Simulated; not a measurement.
# Charge state −1 of V_Na in Na2WO4 (Fd-3m), part 2 of 2

Wanted: the geometry of V_Na at charge −1 in Na2WO4 (Fd-3m), and the states that it brings. We take a cell of 56 host atoms with 1 Na taken out.

Plane-wave PAW DFT, PBEsol; relaxation and single points of a defect supercell at fixed charge in a uniform background.

So far: The starting structure; Relaxing the atoms, PBEsol.

**3. Single point on the relaxed structure**

Level of this step: plane-wave PAW DFT, PBEsol; single point of a charged defect supercell on the structure relaxed with PBEsol.

Defect states can disperse in a cell of this size, so the energy is taken again at a 2×2×2 shifted mesh, on the relaxed structure. This run also reports how far each state near the gap is spread.

The sampling is now a 2×2×2 shifted mesh.

File qm1.point/input.yaml:

```yaml
crystal:
  checkpoint: "../qm1.relax.run"
  host: checkpoint
total_charge: -1
basis:
  ecutwfc: 420
  xc_grid: 2
hamiltonian:
  xc: pbesol
kpoints:
  mp_grid: { grid: [2, 2, 2], shift: [0.5, 0.5, 0.5] }
scf:
  occupations: { method: fermi_dirac, width: 0.01 }
  max_iter: 80
output:
  forces: true
  eigenvalues: true
  charged_corrections:
    epsilon: 2.87
    static_epsilon: 6.09
    defect_position: [0.875, 0.375, 0.625]
  eigenstates: { localisation: true }
  populations: true
  band_densities: [{ bands: [v1, v1] }, { bands: [c1, c1] }]
  write_density: true
  write_potential: true
  volumetric_format: npy
checkpoint:
  read: "../qm1.relax.run"
  write: "../qm1.point.run"
  compress: false
  write_wavefunctions: false
  write_every: 100000
```

Launch:

```
$ dft run input.yaml --threads 4 --pin off --max-ram 7536MiB --backend cpu --events-out ev --progress --plain --runs-dir out
```

Numbers of over 12 decimals in the logs are rounded to 6 here.

Output:

```text
[...]
crystal.checkpoint: the structure is that of <dir>, a `relax` run, at its step 4: its result, under pbesol at a charge of -1 e; 55 atoms read, 0 with a starting moment; crystal.structure_sha256 for this input is
[...]
Crystal: 55 atoms, lattice volume = 755.835 Å³
Basis set: ecut = 420 eV, 14771 PW (Γ), exchange–correlation on 128×128×128 points (8 copies of the dense FFT grid, shifted against one another)
Bands: 275, of which v1, the nominal top of the filled ones, is band 220 counted from 1 (219 counted from 0)
Symmetry: 1 space group operations
[...]
k-points: 4 of 8 (time reversal used)
[...]
Stability of the state it starts from, as read at its close in the unpolarized treatment: not read negative (Ritz values of 1 − χ₀K, real part plus size of imaginary part, from 0.80 to 1.2, by its mixing steps under no symmetry)
[...]
iter 1 solved again at ethr=1.41e-7 eV; its pass at ethr=3.10e-3 eV (dr2=6.22e-4 eV) is discarded
[...]
SCF iter   5: F=-122168.125202 eV  HF=-122168.125202 eV  |F-HF|=4.29e-9  |Δ(HF+E_count)|=   2.62e-8  Δρ=2.16e-6  dr2=3.20e-8  ethr=2.27e-11  ⟨swp⟩=8.5  Hψ=6394  notcnv=0
SCF 1 converged in 5 iterations: F = -122168.125202 eV  dr2 = 3.20e-8
[...]
SCF converged after 5 iterations
Free energy (F): -122168.125202 eV
[...]
Internal energy: -122168.125202 eV  (E = F + TS)
E sigma→0 (E₀):  -122168.125202 eV
Fermi energy:    6.770189 eV
[...]
--- Forces (eV/Å), atoms counted from 1 ---
  atom   1  Na     0.00003375    -0.00017130    -0.00024940
  atom   2  Na     0.00134294     0.00023313     0.00038011
  atom   3  Na    -0.00055745    -0.00096559    -0.00060584
  [... 3 atoms left out ...]
  atom   7  Na    -0.00086812     0.00018442    -0.00092023
  [... 5 atoms left out ...]
  atom  13  Na     0.00066541    -0.00065843    -0.00066950
  atom  14  Na     0.00038576     0.00084535     0.00138161
  [... 12 atoms left out ...]
  atom  27  O     -0.00249188     0.00053269     0.00324737
  atom  28  O      0.00084617    -0.00174697     0.00327648
  [... 9 atoms left out ...]
  atom  38  O      0.00003601     0.00062770     0.00157986
  [... 3 atoms left out ...]
  atom  42  O      0.00097140    -0.00099752    -0.00303201
  [... 3 atoms left out ...]
  atom  46  O     -0.00045073     0.00203188    -0.00335208
  [... 7 atoms left out ...]
  atom  54  O      0.00041366     0.00052541    -0.00229825
  [... 1 atom left out ...]
  max |Σ_I F_I| component: 1.11e-4 eV/Å
--- Charged-cell corrections in eV (Makov–Payne, q = -1.000 e, ε = 2.870 of the electrons, 6.090 with the ions) ---
[...]
E_corr1          = +0.781392  (monopole, q²α_M/2εL)
  F Makov-Payne    = n/a  (the rows are of the electrons' constant alone; dft place-levels tells what screens the charge)
[...]
--- Band table (eV) ---
[...]
[... further k-points left out ...]
--- Löwdin populations: 55 sites ---
  site symbol       q [e]
     0     Na      8.2642
     1     Na      8.2664
     2     Na      8.2642
  [... 3 atoms left out ...]
     6     Na      8.2643
  [... 5 atoms left out ...]
    12     Na      8.2642
    13     Na      8.2642
  [... 12 atoms left out ...]
    26      O      6.6878
    27      O      6.6878
  [... 9 atoms left out ...]
    37      O      6.6877
  [... 3 atoms left out ...]
    41      O      6.6878
  [... 3 atoms left out ...]
    45      O      6.6878
  [... 7 atoms left out ...]
    53      O      6.6877
  [... 1 atom left out ...]
  spilling = 0.004741 (of n_electrons = 440.000000)
--- Band densities, each state counted as filled ---
  window                                       electrons  max residual (eV)  cut levels
  bands: [v1, v1]                               2.000000             2.5e-9           1
  bands: [c1, c1]                               2.000000             9.0e-5           1
```

It took 63 s on 4 threads of Arm Neoverse V1, shared host; peak memory 3.8 GiB.

Under PBEsol at a 2×2×2 shifted mesh the largest force component on this structure is 0.01 eV/Å.

States next to the filling edge at the first k-point, on the run's own zero (eigenstates.tsv). The participation number counts the atoms that a state is spread over, of 55; bands count from 0.

```
spin  band  energy (eV)  occupation  participation  largest share on  share
both   214        4.044        2.00           22.7               O33   0.10
both   215        4.076        2.00           22.5               O42   0.08
both   216        4.106        2.00           27.1               O38   0.06
both   217        4.107        2.00           14.3               O54   0.14
both   218        4.134        2.00           18.4               O38   0.13
both   219        4.160        2.00           19.0               O32   0.08
both   220        9.388        0.00            8.9               W17   0.22
both   221        9.393        0.00            9.5               W17   0.21
both   222        9.433        0.00           14.2               W22   0.16
both   223        9.457        0.00           17.7               W22   0.13
both   224        9.469        0.00           21.0               W19   0.08
```

Under PBEsol at the first k-point of a 2×2×2 shifted mesh, the highest filled state is spread over 19 of 55 atoms, and the lowest empty one, 5.23 eV above it, is spread over 9 of 55 atoms.

Löwdin populations of the atoms near the centre, and their excess over far atoms of the same element, which can also hold differences between inequivalent host sites (the log counts sites from 0):

```
atom  distance from the centre (Å)  electrons  excess
 O54                          2.51      6.688  -0.060
 O27                          2.52      6.688  -0.060
 O46                          2.52      6.688  -0.060
 O42                          2.52      6.688  -0.060
 O28                          2.52      6.688  -0.060
 O38                          2.53      6.688  -0.060
 Na3                          3.08      8.264  -0.004
 Na7                          3.08      8.264  -0.004
```

Smooth density of the highest filled band in the ac plane at fractional y = 0.375, through the centre, with atoms of Na and O within 0.45 Å of it.

Ten steps, logarithmic in the rise over the least value, from '_' (0.00 Å⁻³) to '@' (0.12 Å⁻³), each cell a mean:
```
______________..::::::..________________::++##%%**::
..____________..==++==..________________::++@@@@**--
::____________::==**++--..______________..--**@@%%++
::____________..--####++::________________::**%%##==
..______________--****==..________________..--++==--
....::::....____..----::____..______________..::::..
..--==++==--::..________..::--::..__________________
::==##%%####++--..______::==****----::..____________
::==##@@@@@@**--..____..--**@@@@##**==..____________
..--====%%%%++--..____..--**%%@@@@##==::____________
__......====--..________::====++##**==..____________
________......____....____....::----::..__....______
______________..::====::______..........::----::..__
______________..==####==..____________::--****++::__
______________..==####==..____________::++%%@@**::__
________________..==**++::____________..--**@@%%++::
________________..--==--..____________..::**@@@@**--
__________________......________________::==****==::
__..::..____________________..::::....__..::----::..
..==++==::..______________..--++++==--..____....____
::++%%**++--..____________..--****%%**--____________
::++******--..____________..::--++##++::____________
__::::----::..________________..::--::..__..::::..__
______....________..______________..____..--====--..
```
Columns run along a (9.1 Å), rows up along c (9.1 Å). Atoms in or near the plane, at fractional coordinates: Na at (0.11, 0.38), Na at (0.64, 0.86), Na at (0.38, 0.12), O at (0.15, 0.64), O at (0.63, 0.13), O at (0.37, 0.87), O at (0.86, 0.35), O at (0.12, 0.12), O at (0.60, 0.61), O at (0.38, 0.38), O at (0.89, 0.90).

Smooth density of the lowest empty band in the ac plane at fractional y = 0.375, through the centre, with atoms of Na and O within 0.45 Å of it.

Values in units of 1e-3 Å⁻³, 13 rows by 16 columns, each cell a mean:
```
1.4 0.4 0.1 0.0 0.1 0.9 0.7 0.2 0.2 0.2 0.2 0.3 0.4 1.4 2.4 0.7
0.1 0.1 0.1 0.1 0.2 2.9 2.9 0.6 0.3 0.3 0.7 0.1 0.3 1.2 4.9 1.3
0.0 0.0 0.1 1.1 1.9 0.6 1.0 0.4 0.3 0.2 0.2 0.1 0.1 0.2 0.6 0.3
0.1 0.5 0.8 1.0 2.2 0.7 0.1 0.1 0.3 0.5 0.3 0.1 0.0 0.0 0.0 0.0
0.2 2.0 4.9 1.8 0.2 0.2 0.1 0.1 0.8 3.2 1.9 0.3 0.0 0.0 0.0 0.0
0.1 0.4 1.1 0.9 0.2 0.1 0.2 0.7 0.6 2.5 2.7 0.3 0.0 0.0 0.0 0.0
0.1 0.1 0.2 0.3 0.2 0.2 0.3 2.3 2.6 0.3 0.1 0.1 0.0 0.1 0.1 0.0
0.1 0.3 0.4 0.2 0.5 1.8 2.7 0.5 0.6 0.1 0.1 0.0 0.3 2.4 1.3 0.2
0.2 0.3 0.3 0.2 0.3 0.9 2.8 0.6 0.0 0.0 0.1 0.3 0.4 3.8 3.0 0.6
0.3 0.4 0.3 0.2 0.2 0.3 0.4 0.2 0.1 0.0 0.2 2.1 2.3 0.4 0.6 0.3
0.2 1.4 0.9 0.3 0.2 0.2 0.3 0.1 0.3 1.5 1.7 0.8 1.2 0.3 0.1 0.1
0.3 2.4 3.5 0.8 0.2 0.4 0.7 0.1 0.3 1.6 3.1 0.7 0.1 0.1 0.2 0.3
2.8 0.5 0.4 0.2 0.2 0.2 0.2 0.2 0.2 0.3 0.6 0.4 0.1 0.1 0.1 1.6
```
Columns run along a (9.1 Å), rows up along c (9.1 Å). Atoms in or near the plane, at fractional coordinates: Na at (0.11, 0.38), Na at (0.64, 0.86), Na at (0.38, 0.12), O at (0.15, 0.64), O at (0.63, 0.13), O at (0.37, 0.87), O at (0.86, 0.35), O at (0.12, 0.12), O at (0.60, 0.61), O at (0.38, 0.38), O at (0.89, 0.90).

Valence density in the ac plane at fractional y = 0.375, through the centre, with atoms of Na and O within 0.45 Å of it. It is the smooth field of the valence electrons, not physical close to the nuclei.

Values in e/Å³, 13 rows by 16 columns, each cell a mean:
```
 0  0  0  0  0  1  1  0  0  0  1  0  0  1  3  1
 0  0  0  0  1  4  5  1  0  5 13  2  0  2  5  1
 0  0  0  0  0  1  2  0  0  1  3  0  0  0  0  0
 0  0  1  1  0  0  0  0  0  0  0  0  0  0  0  0
 0  2  6  3  0  0  0  0  1  4  3  0  0  0  0  0
 0  1  2  1  0  0  0  0  1  3  2  0  0  0  0  0
 0  0  0  0  0  0  1  0  0  0  0  0  0  0  0  0
 0  8  8  0  0  3  4  1  0  0  0  0  0  2  2  0
 0  5  5  0  0  2  3  1  0  0  0  0  1  4  4  1
 0  0  0  0  0  0  0  0  0  0  0  0  0  1  1  0
 0  2  2  0  0  3  4  0  0  2  3  1  0  0  0  0
 1  4  4  1  0  7 11  1  0  3  5  1  0  0  0  0
 0  1  1  0  0  0  1  0  0  0  1  0  0  0  0  0
```
Columns run along a (9.1 Å), rows up along c (9.1 Å). Atoms in or near the plane, at fractional coordinates: Na at (0.11, 0.38), Na at (0.64, 0.86), Na at (0.38, 0.12), O at (0.15, 0.64), O at (0.63, 0.13), O at (0.37, 0.87), O at (0.86, 0.35), O at (0.12, 0.12), O at (0.60, 0.61), O at (0.38, 0.38), O at (0.89, 0.90).

From the caveats of place-levels on the PBEsol run of this state at a 2×2×2 shifted mesh, each cut to its opening words:

- charge −1: it parts from the run at its places by a charge that spreads by about 3.4 Å along one vector (1.6 Å or more is wide), by its potential at epsilon 2.87, taken [...]

**4. Results**

```json
{"charge": "−1", "total moment": "none, the run has no spin polarisation", "energy gained in the first finished relaxation of this state as set up": "1.66 eV, from the randomly displaced start", "largest displacement from the ideal sites": "0.14 Å", "atoms nearest to the centre": "O 2.51, O 2.52, O 2.52, O 2.52, O 2.52, O 2.53 Å", "highest filled state at the first k-point": "spread over 19 of 55 atoms", "lowest empty state at the first k-point": "5.23 eV above it, spread over 9 of 55 atoms"}
```

**Reading.** At charge −1 the cell relaxes by 1.66 eV from its start (a figure that depends in part on that start) in its first finished relaxation; after the last one (PBEsol) atoms stand up to 0.14 Å from the ideal sites; at the first k-point the highest filled state is spread over 19 of 55 atoms and the lowest empty one lies 5.23 eV above it. place-levels (PBEsol) holds charge −1 at 0 μB, and puts (0/−1) at 0.26 eV above the valence top, with a gap of 4.98 eV. The energy fell by 1.665 eV from the randomly displaced start; against the sites as typed, Na3 ends farthest off, by 0.14 Å, once the mean shift is taken out. Against a neutral run at the same places, place-levels reads the difference in charge as wide (3.36 Å where it is widest against the cell, wide from 1.58 Å); the carrier so read can be that of either run. Keep in mind: PBEsol makes the gap too small and tends to spread out bound carriers; spin–orbit coupling, which can matter with heavy atoms, is left out.

[Logs are printed without paths, hosts, clocks, repeated set-up lines and the standing remarks that a program may print on its own settings, such as how far it seeks lower states.]

[Hosts, paths, dates, database ids (printed as entryN), source tags and the programs' standing remarks are cut or masked in the printed files.]

[A defect's name tells the site on which it was built; relaxed atoms can leave that site.]

[For some hosts the program warned that the k-mesh of the response run may be too coarse for force constants and the static dielectric constant; such warnings are not shown here.]
